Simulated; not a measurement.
# LiTaF6 (R-3):V_Li, thermodynamic levels from a 64-atom cell, part 2 of 2

Wanted: the transition levels of a vacancy in LiTaF6 (R-3), from a cell of 64 host atoms with 1 Li taken out.

Place-levels on PBEsol runs: charge-transition levels and formation energies with image-charge correction and potential alignment at the atomic sites.

So far: Set-up; Charge states.

## 3. place-levels, PBEsol

A charged cell interacts with its images and the background, and its potential has another zero than the host's. place-levels removes the first by a point-charge model, screened by the static dielectric constant since the ions have relaxed around the charge, and the second by comparing potentials at atoms far from the defect.

The host is a run of the defect-free crystal in the same cutoffs, grids and k-points, so that basis and sampling errors cancel in part in the differences. Chemical potentials are energies per atom of Li (bcc), run with the same functional and cutoff.

The input, levels.point.yaml:

```yaml
host:
  run: host.point.run
states: [qm1.point.run, q0_M1.point.run, qp1.point.run, qp1_M2.point.run]
geometry_from:
  qm1.point.run: qm1.relax.run
  q0_M1.point.run: q0_M1.relax.run
  qp1.point.run: qp1.relax_smeared.run
  qp1_M2.point.run: qp1_M2.relax.run
  host.point.run: host.relax.run
chemical_potentials:
  Li:
    energy: -202.99658
    dataset: "<sha256 of the dataset>"
```

On the command line:

```console
> dft place-levels levels.point.yaml -- --threads 4 --pin off --max-ram 6594MiB
```

Numbers of over 12 decimals in the logs are rounded to 6 here.

Output:

```text
[... repeated set-up lines and file paths are left out, and long positions are rounded to six places ...]
(+1/0) 0.000 eV above the valence edge (-0.218 eV without the band-filling correction), 6.348 eV under the conduction edge
(0/-1) 0.417 eV above the valence edge, 5.932 eV under the conduction edge
formation energy of charge +1: +7.931 eV with the Fermi level at the valence edge
formation energy of charge 0: +7.931 eV with the Fermi level at the valence edge
formation energy of charge -1: +8.348 eV with the Fermi level at the valence edge
  edges by pbesol of host.levels_from (<dir>), its mesh sampled to repeats of 22.25 Å (the valence edge +0.023 eV and the conduction edge -0.011 eV from those of the host's own run), gap 6.348 eV; the host is sampled to repeats of 22.25 Å
  the defect's cells are sampled to repeats of 22.25 Å, like sampling
  charge +1: -118358.9710 eV with its correction of +0.051 eV, at epsilon 6.02, aligned at sites: -0.2969 eV, mean over 27 atomic sites at or beyond 5.56 Å from the defect at [0.2500, 0.7500, 0.7500], with +0.000000 for the charge's moments and without [...]
  states[3] (qp1_M2.point.run): levels filled in part (TS 0.013 eV): its energy is of no whole electron's
  charge 0: +0.000 eV for its dipole among its images, +0.000 omitted
  states[1] (q0_M1.point.run): levels filled in part (TS 0.010 eV): its energy is of no whole electron's
  charge -1: -118360.6895 eV with its correction of +0.432 eV, at epsilon 6.02, aligned at sites: -0.0833 eV, mean over 27 atomic sites at or beyond 5.56 Å from the defect at [0.2500, 0.7500, 0.7500], with +0.000000 for the charge's moments and without [...]
  charge +1: states[2] (qp1.point.run) stands 0.033 eV higher, with a moment of 0.00 μB against 2.00
  states[2] (qp1.point.run): levels filled in part (TS 0.031 eV): its energy is of no whole electron's
  of states[3] (qp1_M2.point.run): how wide its charge is, is not read beside other atoms or cores, and a band state would take no correction. [...]
  of states[1] (q0_M1.point.run): its alignment with the host at atomic sites is doubtful: the mean over the far sites moves by +0.0645 eV from their farther parts to their nearer, more than 0.05 eV. [...]
  of states[0] (qm1.point.run): how wide its charge is, is not read beside other atoms or cores, and a band state would take no correction. [...]
  of states[2] (qp1.point.run): how wide its charge is, is not read beside other atoms or cores, and a band state would take no correction. [...]
Finding the band edges on the unit cell
scf.lower_state_search is light: the run mostly follows only what its SCF or, in some runs, a test of equal spin channels shows. [...]
Engine: dft, aarch64-unknown-linux-gnu
Pseudopotentials: kind: paw
Pseudopotential: Li, paw, valence charge 3, recommended cutoff 420 eV (normal), Li.paw, content sha256 <sha256 of the dataset>
Pseudopotential: Ta, paw, valence charge 13, recommended cutoff 420 eV (normal), Ta.paw, content sha256 <sha256 of the dataset>
Pseudopotential: F, paw, valence charge 7, recommended cutoff 420 eV (normal), F.paw, content sha256 <sha256 of the dataset>
Functional definition: PBEsol
  name "PBEsol"
  cite "Perdew et al., Phys. Rev. Lett. 100, 136406 (2008) doi:10.1103/PhysRevLett.100.136406"
  cite "Perdew, Burke & Ernzerhof, Phys. Rev. Lett. 77, 3865 (1996) doi:10.1103/PhysRevLett.77.3865"
  parent pbesol
  exchange = pbesol_x
  correlation = pbesol_c
Crystal: 8 atoms, lattice volume = 121.872 Å³
Basis set: ecut = 420 eV, 2421 PW (Γ), exchange–correlation on 80×80×80 points (8 copies of the dense FFT grid, shifted against one another)
Bands: 37, of which v1, the nominal top of the filled ones, is band 29 counted from 1 (28 counted from 0)
Symmetry: 6 space group operations
Space group: R-3 (ITA 148), of the structure as read, at distance tolerance 5.0e-5 Å
k-points: 12 of 64
Non-local potential: Li, projectors of the file, l = 0: 3, l = 1: 2, l = 2: 1
Non-local potential: Ta, projectors of the file, l = 0: 3, l = 1: 2, l = 2: 2, l = 3: 1
Non-local potential: F, projectors of the file, l = 0: 2, l = 1: 2, l = 2: 1
PAW form: soft (Blöchl's): semilocal exchange-correlation on the pseudo side does not see the compensation charge
PAW frozen core: Ta, regenerated for the run's functional, and the local potential with it (the file was generated under x = pbe(κ = 0.804, μ = 0.219515), c = pbe(β = 0.066725))
PAW frozen core: F, regenerated for the run's functional, and the local potential with it (the file was generated under x = pbe(κ = 0.804, μ = 0.219515), c = pbe(β = 0.066725))
PAW one-centre angular grid: Li, 110 points (default); XC on 64 Gauss nodes
PAW one-centre angular grid: Ta, 590 points (default); XC on 64 Gauss nodes
PAW one-centre angular grid: F, 110 points (default); XC on 64 Gauss nodes
Initial density: superposition of atomic densities (neutral atoms: chi_scale 0, normalization atom), corrected by the library's trained network
Initial wavefunctions: pseudopotential atomic-orbital guess
Functional: x = pbesol(κ = 0.804, μ = 0.123457), c = pbesol(β = 0.046)
SCF iter   1: F=—  HF=-14821.421611 eV  |F-HF|=—  |Δ(HF+E_count)|=         —  Δρ=1.28e-2  dr2=1.41e-1  ethr=1.77e-3  ⟨swp⟩=6.3  Hψ=1923  notcnv=0
all-band conjugate gradients solve this SCF's bands
preconditioner: auto → Resta (q_TF=auto, 2.411 Å⁻¹)  ε∞=3.2  [insulator: Δε(μ)=6.178 eV  Ē_g=15.543 eV  σ=0.010 eV  W_gap=1.00  n_scr=26 (ndim 8)  ℏωp=23.3 eV  f_vac=0.283  D(μ)=0.00/eV (n_scr^D=0)  ε∞_Penn≈3.2]
SCF iter   2: F=—  HF=-14821.386962 eV  |F-HF|=—  |Δ(HF+E_count)|=   3.46e-2  Δρ=3.21e-3  dr2=8.39e-3  ethr=2.43e-4  ⟨swp⟩=2.1  Hψ=806  notcnv=0  defer=26
SCF iter   3: F=—  HF=-14821.384644 eV  |F-HF|=—  |Δ(HF+E_count)|=   2.32e-3  Δρ=6.70e-4  dr2=4.41e-4  ethr=1.45e-5  ⟨swp⟩=3.0  Hψ=740  notcnv=0  defer=26
SCF iter   4: F=—  HF=-14821.384442 eV  |F-HF|=—  |Δ(HF+E_count)|=   2.03e-4  Δρ=1.29e-4  dr2=2.31e-5  ethr=7.61e-7  ⟨swp⟩=2.5  Hψ=842  notcnv=0  defer=26
SCF iter   5: F=—  HF=-14821.384451 eV  |F-HF|=—  |Δ(HF+E_count)|=   9.12e-6  Δρ=7.81e-5  dr2=3.49e-6  ethr=3.99e-8  ⟨swp⟩=2.0  Hψ=824  notcnv=0  defer=26
SCF iter   6: F=—  HF=-14821.384450 eV  |F-HF|=—  |Δ(HF+E_count)|=   1.11e-6  Δρ=1.89e-5  dr2=3.27e-7  ethr=6.01e-9  ⟨swp⟩=2.2  Hψ=632  notcnv=0  defer=26
SCF iter   7: F=-14821.384450 eV  HF=-14821.384450 eV  |F-HF|=4.55e-9  |Δ(HF+E_count)|=   2.04e-7  Δρ=4.05e-6  dr2=1.47e-8  ethr=1.72e-10  ⟨swp⟩=7.7  Hψ=1166  notcnv=0
SCF 1 converged in 7 iterations: F = -14821.384450 eV  dr2 = 1.47e-8
  greatest PAW one-centre occupation: 1.000 electrons in one spin orbital (limit 2), on the Ta atom at site 1 (counted from 0), in its partial waves of l = 0
NSCF: frozen V_eff on 40 k-points
NSCF: frozen V_eff on 40 k-points
[...]
SCF converged after 7 iterations
Free energy (F): -14821.384450 eV
Harris-Foulkes:  -14821.384450 eV  (|F-HF|=4.55e-9)
Internal energy: -14821.384450 eV  (E = F + TS)
E sigma→0 (E₀):  -14821.384450 eV
Fermi energy:    2.212902 eV
--- Per-component energies (eV) ---
  E_band       = -758.044292
  E_kinetic    = 1616.310567
  E_local      = -5951.937169  (includes V_loc(G=0)·N_el)
  E_nonlocal   = 426.310600
  E_hartree    = 2246.709317
  E_xc         = -695.354658
  E_vxc        = -820.433311  (∫ρ·V_xc dr)
  E_paw        = -9454.148315  (= ΣΔE_a)
  E_vpaw       = -521.723524  (= ΣTr[D̂ρ^β])
  E_aug_tail   = 0.012428  (compensation charges beyond the density's cutoff)
  E_ewald      = -3009.755522
  E_core_change = 0.468302  (= ΣΔE_core)
  E_smearing   = -0.000000  (= −TS)
  E_closure    = -0.000000  (closes the sum)
  Σ components = -14821.384450   (vs F -14821.384450, Δ=0.00e0)
  [band-id]    e_kinetic+e_local+e_nonlocal+2·e_hartree+e_vxc+e_vpaw+e_augmentation_tail = -758.041775   (vs E_band -758.044292, Δ=2.52e-3)
--- Band table (eV; the first three rows and the last of 12) ---
  k-point 0: bands = ["-67.0758", "-40.8083", "-33.7921", "-33.7920", [... 29 left out ...] "10.5286", "10.5286", "11.5073", "13.3940"]
  k-point 1: bands = ["-67.0758", "-40.8083", "-33.7925", "-33.7921", [... 29 left out ...] "10.1724", "10.3262", "11.0879", "12.6735"]
  [... further k-points left out ...]
  band table: 37 of 37 bands, residual norms ≤ 1.0e-3 eV; checked for missing levels (by up to 4 random probe vectors, on a GPU possibly others besides, in at most 1 round, or by a solve in the whole basis): settled at every k-point
Analysis tables were printed to stdout; those that stand in <dir> are files there too
```

Run time: 7.3 s. Hardware: 4 threads of Arm Neoverse V2, shared host.

Reading the cycles: dr2 is the Hartree energy of the density residual (eV), the measure of convergence; HF is the Harris–Foulkes estimate of the energy, which meets the free energy F at convergence.

Under PBEsol the gap is 6.35 eV, (+1/0) 0.00 (with band filling), (0/−1) 0.42 eV.

Levels between the charges placed, in eV above the valence top:

```tsv
	gap (eV)	(+1/0)	(0/−1)
PBEsol	6.35	0.00	0.42
```

Corrections by state:

```tsv
charge	moment (μB)	image terms and alignment (eV)	band filling (eV)	ε used	over the lowest of its charge, as the program ranks them, band filling apart (eV)
+1	2.0	0.051	-0.218	6.02	0.000
0	1.0	0.000	-	-	0.000
−1	0.0	0.432	-	6.02	0.000
+1	0.0	0.053	-	6.02	0.033
```

From the program's caveats on the states, each cut to its opening words:

- charge +1 (2 μB), −1, +1: how wide its charge is, is not read beside other atoms or cores, and a band state would take no correction
- charge +1 (2 μB): a band-filling correction moves a carrier to the host's band edge, which changes its energy by -0.218 eV
- charge 0 (1 μB): its alignment with the host at atomic sites is doubtful: the mean over the far sites moves by +0.0645 eV from their farther parts to their nearer, more than [...]
- charge −1: its alignment with the host at atomic sites is doubtful: the mean over the far sites moves by +0.5931 eV from their farther parts to their nearer, more than [...]

Chemical potentials of the elements' reference phases, run alike. Formation energy by charge state (elemental references; gap 6.35 eV):

```tsv
charge	at valence top (eV)	at conduction bottom (eV)	correction included (eV)
+1	7.93	14.28	-0.17
0	7.93	7.93	0.00
−1	8.35	2.00	0.43
```

Fermi level (eV), lowest formation energy (eV) and a bar from the least value:
```
     0.00       7.93 ##############################
     0.58       7.77 #############################
     1.15       7.19 ##########################
     1.73       6.62 #######################
     2.31       6.04 ####################
     2.88       5.46 ##################
     3.47       4.88 ###############
     4.04       4.31 ############
     4.62       3.73 #########
     5.20       3.15 ######
     5.77       2.58 ###
     6.35       2.00
```

## 4. place-levels, r2SCAN

r2SCAN on the same structure is run to see how far the result rests on the functional, though not on the errors that semilocal functionals share; the sampling changes too, to the zone centre alone, so differences hold both changes.

The input, qm1.r2scan/input.yaml:

```yaml
crystal:
  checkpoint: "../qm1.relax.run"
  host: checkpoint
total_charge: -1
basis:
  ecutwfc: 500
  xc_grid: 2
hamiltonian:
  xc: r2scan
kpoints:
  mp_grid: { grid: [1, 1, 1] }
scf:
  occupations: { method: fermi_dirac, width: 0.01 }
  max_iter: 100
output:
  forces: true
  eigenvalues: true
  charged_corrections:
    epsilon: 2.05
    static_epsilon: 6.02
    defect_position: [0.25, 0.75, 0.75]
checkpoint:
  write: "../qm1.r2scan.run"
  compress: false
  write_wavefunctions: false
  write_every: 100000
```

Wall time 19 s (4 threads); peak memory 1.8 GiB.

The input, levels.r2scan.yaml:

```yaml
host:
  run: host.r2scan.run
states: [qm1.r2scan.run, q0_M1.r2scan.run, qp1.r2scan.run, qp1_M2.r2scan.run]
geometry_from:
  qm1.r2scan.run: qm1.relax.run
  q0_M1.r2scan.run: q0_M1.relax.run
  qp1.r2scan.run: qp1.relax_smeared.run
  qp1_M2.r2scan.run: qp1_M2.relax.run
  host.r2scan.run: host.relax.run
chemical_potentials:
  Li:
    energy: -205.1324
    dataset: "<sha256 of the dataset>"
```

On the command line:

```console
> dft place-levels levels.r2scan.yaml -- --threads 4 --pin off --max-ram 6594MiB
```

Output:

```text
[...]
(0/-1) 0.468 eV above the valence edge, 6.475 eV under the conduction edge
formation energy of charge +1: +8.623 eV with the Fermi level at the valence edge
formation energy of charge 0: +8.623 eV with the Fermi level at the valence edge
formation energy of charge -1: +9.091 eV with the Fermi level at the valence edge
  edges by r2scan, gap 6.943 eV; the host is sampled to repeats of 11.13 Å
[... the lines on each state left out ...]
```

Wall time 0.2 s (4 threads).

Under r2SCAN the gap is 6.94 eV, (+1/0) 0.00 (with band filling), (0/−1) 0.47 eV; the stage before (PBEsol, at other k-points) gave a gap of 6.35 eV and levels within 0.05 eV of these.

## 5. Side by side

Levels between neighbouring charges, in eV above each run's own valence top:

```tsv
	gap (eV)	(+1/0)	(0/−1)	CPU time a state at this stage (restarts are quicker than cold starts)
PBEsol, 2×2×2 shifted mesh	6.35	0.00	0.42	10 min
r2SCAN on PBEsol structures, zone centre alone	6.94	0.00	0.47	3.4 min
```

## 6. Results

```json
{"gap of the host": "6.35 eV (PBEsol)", "level (plus 1/0)": "0.00 eV above the valence top (-0.22 eV above the valence top without the band-filling term)", "level (0/minus 1)": "0.42 eV above the valence top", "lowest of the charges placed, just above the valence top (0.02 eV)": "0", "lowest of the charges placed, just below the conduction bottom (0.02 eV)": "−1", "lowest formation energy at mid-gap of the charges run, elemental references": "5.17 eV"}
```

What this shows: Of the charges placed (−1, 0 and +1), the lowest changes at 0.42 eV (0/−1) above the valence top, in a gap of 6.35 eV. (0/−1) lies nearer to a band edge than the share of the finite-size correction in it (0.43 eV), and that correction holds for a localised charge alone. Charges below −1 were not placed, so these runs say nothing of levels that involve them. States placed: +1 at 2 μB and 0 μB; 0 at 1 μB; −1 at 0 μB. Other spin states or structures, where not listed, weren't placed. The program finds carriers beyond a band edge of the host and adds a band-filling term at charge +1 (-0.22 eV); steps to such a charge show no bound level, and a defect level inside a band would be read the same way. The program doubts the alignment of potentials for at least one state, a sign that the cell is small. What this leaves open: PBEsol makes the gap too small and tends to spread out bound carriers; where a gas molecule sets a chemical potential or the host's formation energy, its binding is uncorrected; spin–orbit coupling, which can matter with heavy atoms, is left out.

[Logs are printed without paths, hosts, clocks, repeated set-up lines and the standing remarks that a program may print on its own settings, such as how far it seeks lower states.]

[Hosts, paths, dates, database ids (printed as entryN), source tags and the programs' standing remarks are cut or masked in the printed files.]

[Where a table of states has a column of steps, it counts the stored structures, which are thinned; the runs took as many ionic steps or more.]

[A defect's name tells the site on which it was built; relaxed atoms can leave that site.]

[For some hosts the program warned that the k-mesh of the response run may be too coarse for force constants and the static dielectric constant; such warnings are not shown here.]
